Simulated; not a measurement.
**Cost against accuracy in the optics of TiO2 (model structure)**

Aim: to see which settings the spectrum of TiO2 (model structure) depends on, and what each costs. The cell was made here by substitution or stacking, whether or not such a phase is known.

Method: DFT, PBE, plane-wave PAW, default files, scalar-relativistic, independent-particle optical response without local fields.

In doubt: masses and optical values from hybrid runs of this build are listed as unsure, which bears on optical spectra.

## (1) Starting point

The cell holds 3 atoms: 1 Ti and 2 O. Its edges and angles: a = 3.460 Å, b = 3.460 Å, c = 28.145 Å, α = 90.0°, β = 90.0°, γ = 60.0°. All Sn replaced by Ti in a single layer of SnO2. Vacuum lies along c. The height across the vacuum is the one that the program set for its solve, not the one typed.

## (2) Relaxation

The structure was built or cut out here, so it is relaxed before any spectrum is computed.

This step: DFT, PBE, plane-wave PAW, default files, scalar-relativistic, relaxation.

The input, input.yaml:

```yaml
crystal:
  lattice:
    - [3.45974378, 0.0, 0.0]
    - [1.7298719, 2.99622601, 0.0]
    - [0.0, 0.0, 18.03074667]
  atoms:
    - { symbol: Ti, position: [0.33333333, 0.33333333, 0.5] }
    - { symbol: O, position: [0.0, 0.0, 0.43975917] }
    - { symbol: O, position: [0.66666667, 0.66666667, 0.56024083] }
  periodic: [true, true, false]
kpoints:
  mp_grid: { grid: [9, 9, 1] }
scf:
  occupations: { method: fermi_dirac, width: 0.05 }
hamiltonian:
  xc: pbe
  pseudopotentials: { kind: paw }
output:
  forces: true
  stress: true
relax:
  f_tol: 0.02
  max_steps: 50
  cell: {}
```

On the command line:

```
> dft run input.yaml --threads 4 --pin off --max-ram 8192MiB --backend cpu --events-out ev --progress --plain --runs-dir out
```

Numbers of over 12 decimals in the logs are rounded to 6 here.

The program printed:

```text
[...]
F+E_penalty+E_count = -3638.31835530 eV   max|allowed force component| = 2.912e-4 eV/Å   (the final SCF, on the basis selected at the relaxed cell)
  cell:  # Å, volume = 217.8545 Å³
    - [2.989643, -4.9890142491771774e-9, 0]
    - [1.494821, 2.589107, 0]
    - [0, 0, 28.144749]
  atoms:
    - { symbol: Ti, position: [0.333333, 0.333333, 0.320322] }
    - { symbol: O, position: [0, -2.2498662457974307e-18, 0.286044] }
    - { symbol: O, position: [0.666667, 0.666667, 0.354600] }
[key lines of the parts left out:]
SCF converged after 5 iterations
Free energy (F): -3638.318355 eV
Fermi energy:    -6.903667 eV
P = ½ c Tr σ = -0.0164 N/m
```

Elapsed: 4.2 s, on 4 threads of AMD EPYC 9R45, shared host; peak memory 0.61 GiB.

With the open boundary the program solves in a cell lengthened to 28.1 Å along the normal; volumes below are of that cell.

The steps of the relaxation:

```
step  energy less that of the first step (eV)  largest force component (eV/Å)  volume (Å³)
   1                                   0.0000                          3.0102       291.75
   2                                  -1.4072                          1.0159       278.13
   3                                  -2.2568                          0.7501       251.49
   4                                  -2.7169                          0.3973       225.91
   5                                  -2.7546                          0.1743       216.33
   6                                  -2.7569                          0.0160       218.53
  7*                                  -2.7455                          0.0162       218.53
   8                                  -2.7463                          0.0004       217.85
  9*                                  -2.7459                          0.0003       217.85
```

Relaxation steps marked * repeat the geometry before them on a plane-wave basis chosen anew for their cell, so energy and pressure can jump there.

The run keeps the 12 symmetry operations that it works with, so distortions that break them were not tested.

```
cell as run  before  after   change
      a (Å)   3.460  2.990  -13.6 %
      b (Å)   3.460  2.990  -13.6 %
```

The atoms that moved most (Å, along periodic axes as changes of fractional coordinates times the final cell, across vacuum about the mean position):

```
atom     dx     dy      dz  length
  O2  0.000  0.000   0.121   0.121
  O3  0.000  0.000  -0.121   0.121
```

Final coordinates:

```xyz
3
Lattice="2.9896 0.0000 0.0000 1.4948 2.5891 0.0000 0.0000 0.0000 28.1447" Properties=species:S:1:pos:R:3
Ti    1.4948    0.8630    9.0154
O     0.0000    0.0000    8.0506
O     2.9896    1.7261    9.9801
```

The relaxation ends with a largest force component of 2.9e-4 eV/Å.

## (3) Spectrum

The spectrum is a sum over vertical transitions between filled and empty bands at the fixed density, so many empty bands are needed.

This step: DFT, PBE, plane-wave PAW, default files, scalar-relativistic, independent-particle optical response without local fields.

The input, input.yaml:

```yaml
crystal:
  lattice:
    - [2.9896428467, -5.0e-09, 0.0]
    - [1.4948214277, 2.589106651, 0.0]
    - [0.0, 0.0, 16.93]
  atoms:
    - { symbol: Ti, position: [0.3333333333, 0.3333333333, 0.5] }
    - { symbol: O, position: [0.0, 0.0, 0.4430153489] }
    - { symbol: O, position: [0.6666666667, 0.6666666667, 0.5569846511] }
kpoints:
  mp_grid: { grid: [10, 10, 1] }
scf:
  occupations: { method: fixed }
hamiltonian:
  xc: pbe
  pseudopotentials: { kind: paw }
output:
  optics:
    e_range: [0, 12]
    de: 0.05
    sigma: 0.1
    nscf_kmesh: { grid: [18, 18, 1] }
    bands: { spectra_wanted_up_to: 12 }
```

The program printed:

```text
[...]
Crystal: 3 atoms, lattice volume = 131.047 Å³
Basis set: ecut = 420 eV, 2481 PW (Γ)
Bands: 16, of which v1, the nominal top of the filled ones, is band 12 counted from 1 (11 counted from 0)
[...]
k-points: 14 of 100
[...]
SCF 1 converged in 9 iterations: F = -3638.318397 eV  dr2 = 7.84e-12
[...]
SCF converged after 9 iterations
Free energy (F): -3638.318397 eV
[...]
Fermi energy:    -4.307648 eV
[...]
(head of the table of spectra)
# eps_inf(xx yy zz) = 2.709635 2.709635 1.908542
# eps_inf_bands = all
# eps_inf_summed_bands(xx yy zz) = 2.626061 2.626061 1.795969
# eps_inf_completed(xx yy zz) = 2.709635 2.709635 1.908542
# k_sum = mesh_cells
# eps2_relative_error = 0.0009
# eps_inf_relative_error = 0.0043
# f_sum_n_eff(xx yy zz) = 10.169602 10.169602 8.595150 of n_electrons = 24.000000
# f_sum_n_eff_momentum_only(xx yy zz) = 8.603516 8.603516 7.383553
# n_bands = 27
# n_bands_set_by = photon_energy
# valid_up_to_ev = 16.533562
# evaluated_top_ev = 75.400000
# all_electron_strengths = true
# band_completion = completed
# lanczos_steps = 17
# wanted_up_to_ev = 12.000000
# change_inside_cells = 0.0049 (estimated)
```

The job ended after 5.4 s (4 threads; peak memory 0.8 GiB; 20 s of CPU time).

Numbers from this step:

| Quantity | Value |
| --- | --- |
| static polarisability along x | 2.303 Å |
| onset (0.5 % absorbance, or the direct gap if higher) | 2.890 eV |
| strongest absorbance peak | 7.158 eV |
| peak absorbance | 18.15 % |
| least direct gap on the mesh | 2.890 eV |
| bands summed | 27 |
| spectra valid up to | 16.53 eV |
| program's estimate of the k-sum error in Im epsilon | 0.09 % |
| electrons in the f-sum | 10.17 |

The absorbance of the free sheet, E ∥ x or y has structure finer than the step of the table below, so its rows give means over 0.5 eV, whole bins alone (the curve runs from 0 to 12 eV). Peaks (eV: height): 3.70: 7.14, 4.40: 12.9, 5.50: 9.52, 6.05: 16.6, 7.15: 18.1, 7.95: 15.9, 9.75: 8.27.

Absorbance of the free sheet, E ∥ x or y against photon energy; means over each step:

```
photon energy (eV)  absorbance of the free sheet, E ∥ x or y (%)
               2.0                                             0
               2.5                                       0.00482
               3.0                                          2.66
               3.5                                          6.05
               4.0                                          5.62
               4.5                                          10.1
               5.0                                          6.99
               5.5                                          6.93
               6.0                                          10.9
               6.5                                          13.0
               7.0                                          16.4
               7.5                                          10.7
               8.0                                          10.9
               8.5                                          4.57
               9.0                                          4.37
               9.5                                          4.50
              10.0                                          3.40
              10.5                                          1.35
              11.0                                          1.13
              11.5                                          1.06
```

## (4) PBE on a coarse mesh, 9×9×1

A hybrid is affordable only on a coarse mesh and without interpolation, so the base functional is run as a yardstick in that way too.

input.yaml, the sections that differ from step 3:

```yaml
kpoints:
  mp_grid: { grid: [6, 6, 1] }
scf:
  occupations: { method: fixed }
  n_extra_bands: 16
output:
  optics:
    e_range: [0, 12]
    de: 0.05
    sigma: 0.15
    nscf_kmesh: { grid: [9, 9, 1] }
    kdotp_interpolation: "off"
    bands: scf
# crystal, hamiltonian: as in step 3
```

The program printed:

```text
[...]
Crystal: 3 atoms, lattice volume = 131.047 Å³
Basis set: ecut = 420 eV, 2481 PW (Γ)
Bands: 28, of which v1, the nominal top of the filled ones, is band 12 counted from 1 (11 counted from 0)
[...]
k-points: 7 of 36
[...]
SCF 1 converged in 10 iterations: F = -3638.317361 eV  dr2 = 5.07e-13
[...]
SCF converged after 10 iterations
Free energy (F): -3638.317361 eV
[...]
Fermi energy:    -4.314397 eV
[...]
(head of the table of spectra)
# eps_inf(xx yy zz) = 2.638269 2.638269 1.802839
# eps_inf_bands = summed_by_request
# eps_inf_summed_bands(xx yy zz) = 2.638269 2.638269 1.802839
# k_sum = mesh_points (output.optics.kdotp_interpolation: off)
# eps_inf_relative_error = 0.0198
# f_sum_n_eff(xx yy zz) = 10.522607 10.522607 8.853206 of n_electrons = 24.000000
# f_sum_n_eff_momentum_only(xx yy zz) = 8.910765 8.910765 7.609840
# n_bands = 28
# valid_up_to_ev = 16.612348
# evaluated_top_ev = 78.150000
# all_electron_strengths = true
```

Wall time 1 s (4 threads); peak memory 0.41 GiB; 3 s of CPU time.

Read-outs, printed or worked out from the files:

- static polarisability along x: 2.207 Å
- least direct gap on the mesh: 2.888 eV
- bands summed: 28
- spectra valid up to: 16.61 eV
- electrons in the f-sum: 10.52

The sum runs over mesh points 0.27 Å⁻¹ apart with no interpolation, so peaks are partly noise of the mesh and static values carry its error.

The absorbance of the free sheet has structure finer than the step of the table below, so its rows give means over 0.25 eV, whole bins alone (the curve runs from 0 to 12 eV). Peaks (eV: height): base run 3.700: 7.14, 4.400: 12.9, 5.500: 9.52, 6.050: 16.6, 7.150: 18.1, 7.950: 15.9, 9.750: 8.27; PBE on a coarse mesh, 9×9×1 3.350: 7.72, 4.650: 11.2, 5.550: 8.92, 6.100: 15.8, 6.550: 14.3, 6.950: 18.9, 8.000: 13.6.

The runs together. The absorbance of the free sheet by photon energy; means over each step:

```
photon energy (eV)  base run (%)  PBE on a coarse mesh, 9×9×1 (%)
              2.25             0                                0
              2.50        6.0e-5                           0.0201
              2.75         0.302                             1.09
              3.00          2.82                             1.75
              3.25          5.07                             5.40
              3.50          5.76                             5.86
              3.75          6.38                             5.91
              4.00          4.58                             5.89
              4.25          9.59                             8.75
              4.50          10.8                             9.43
              4.75          6.80                             9.32
              5.00          7.64                             5.94
              5.25          5.92                             6.94
              5.50          8.35                             8.07
              5.75          4.79                             4.92
              6.00          12.9                             12.5
              6.25          12.9                             13.4
              6.50          13.1                             13.2
              6.75          13.8                             12.9
              7.00          16.9                             17.8
              7.25          16.2                             14.7
              7.50          9.86                             11.4
              7.75          9.71                             9.96
              8.00          13.5                             12.2
              8.25          4.99                             5.27
              8.50          4.29                             5.56
              8.75          5.77                             5.04
              9.00          4.00                             4.02
              9.25          3.46                             3.31
              9.50          3.66                             4.05
              9.75          6.75                             6.61
             10.00          2.83                             2.69
             10.25          1.52                             1.70
             10.50          1.39                             1.12
             10.75          1.25                            0.841
             11.00          1.13                             1.87
             11.25          1.07                             1.30
             11.50          1.06                             1.02
             11.75          1.06                            0.525
```

The static polarisability goes from 2.30 to 2.21 Å and the least direct gap stays at 2.89 eV, in 18 % of the base run's time. The lines are 0.15 eV wide here and 0.1 eV there, which moves peaks by itself.

## (5) Hybrid HSE06

A hybrid functional mixes in exact exchange, which opens the gap towards quasiparticle values at a higher cost.

This step: DFT, HSE06, plane-wave PAW, default files, scalar-relativistic, independent-particle optical response without local fields.

input.yaml, as its differences from that of step 4:

```diff
@@ -15,3 +15,3 @@
 hamiltonian:
-  xc: pbe
+  xc: hse06
   pseudopotentials: { kind: paw }
@@ -23,3 +23,2 @@
     nscf_kmesh: { grid: [9, 9, 1] }
-    kdotp_interpolation: "off"
     bands: scf
```

The program printed:

```text
[...]
Crystal: 3 atoms, lattice volume = 131.047 Å³
Basis set: ecut = 420 eV, 2481 PW (Γ)
Bands: 28, of which v1, the nominal top of the filled ones, is band 12 counted from 1 (11 counted from 0)
[...]
k-points: 7 of 36
[...]
SCF 4 converged in 4 iterations: F = -3637.495907 eV  dr2 = 2.03e-12
[...]
Free energy (F): -3637.495907 eV
[...]
Fermi energy:    -5.440693 eV
[...]
(head of the table of spectra)
# eps_inf(xx yy zz) = 2.077926 2.077926 1.579526
# eps_inf_bands = summed_by_request
# eps_inf_summed_bands(xx yy zz) = 2.077926 2.077926 1.579526
# k_sum = mesh_points (a hybrid's exchange is known at the k-points alone)
# f_sum_n_eff(xx yy zz) = 11.771879 11.771879 9.799427 of n_electrons = 24.000000
# f_sum_n_eff_momentum_only(xx yy zz) = 7.716054 7.716054 6.549941
# n_bands = 28
# valid_up_to_ev = 13.877722
# evaluated_top_ev = 84.050000
# all_electron_strengths = true
```

It took 1.9 min on 4 threads; peak memory 1.4 GiB; 6.8 min of CPU time.

Read-outs, printed or worked out from the files:

```
static polarisability along x : 1.452 Å
least direct gap on the mesh  : 4.494 eV
spectra valid up to           : 13.88 eV
electrons in the f-sum        : 11.77
```

The sum runs over mesh points 0.27 Å⁻¹ apart with no interpolation, so peaks are partly noise of the mesh and static values carry its error.

The absorbance of the free sheet has structure finer than the step of the table below, so its rows give means over 0.5 eV, whole bins alone (the curve runs from 0 to 12 eV). Peaks (eV: height): yardstick 3.35: 7.72, 4.65: 11.2, 5.55: 8.92, 6.10: 15.8, 6.55: 14.3, 6.95: 18.9, 8.00: 13.6; hybrid HSE06 4.95: 7.81, 6.40: 12.9, 7.60: 17.3, 8.80: 18.6, 9.80: 14.2, 11.70: 8.65.

The runs together. Table of absorbance of the free sheet by photon energy; means over each step:

```
photon energy (eV)  yardstick (%)  hybrid HSE06 (%)
               2.0              0                 0
               2.5          0.119                 0
               3.0           2.22                 0
               3.5           6.25                 0
               4.0           6.40            0.0146
               4.5           9.73              1.51
               5.0           6.63              5.78
               5.5           7.22              6.40
               6.0           11.0              8.31
               6.5           12.6              9.32
               7.0           16.2              6.28
               7.5           11.8              13.6
               8.0           10.2              11.3
               8.5           5.09              15.9
               9.0           3.99              16.6
               9.5           4.72              12.5
              10.0           3.37              8.85
              10.5           1.10              4.61
              11.0           1.48              4.55
              11.5          0.991              5.39
```

Against “PBE on a coarse mesh, 9×9×1”: The static polarisability goes from 2.21 to 1.45 Å and the least direct gap goes from 2.89 to 4.49 eV, at 116 times that run's time.

(Continued in part 2 of 2.)

[Logs are printed without paths, hosts, clocks, repeated set-up lines and the standing remarks that a program may print on its own settings, such as how far it seeks lower states.]

[Hosts, paths, dates, database ids (printed as entryN), source tags and the programs' standing remarks are cut or masked in the printed files.]
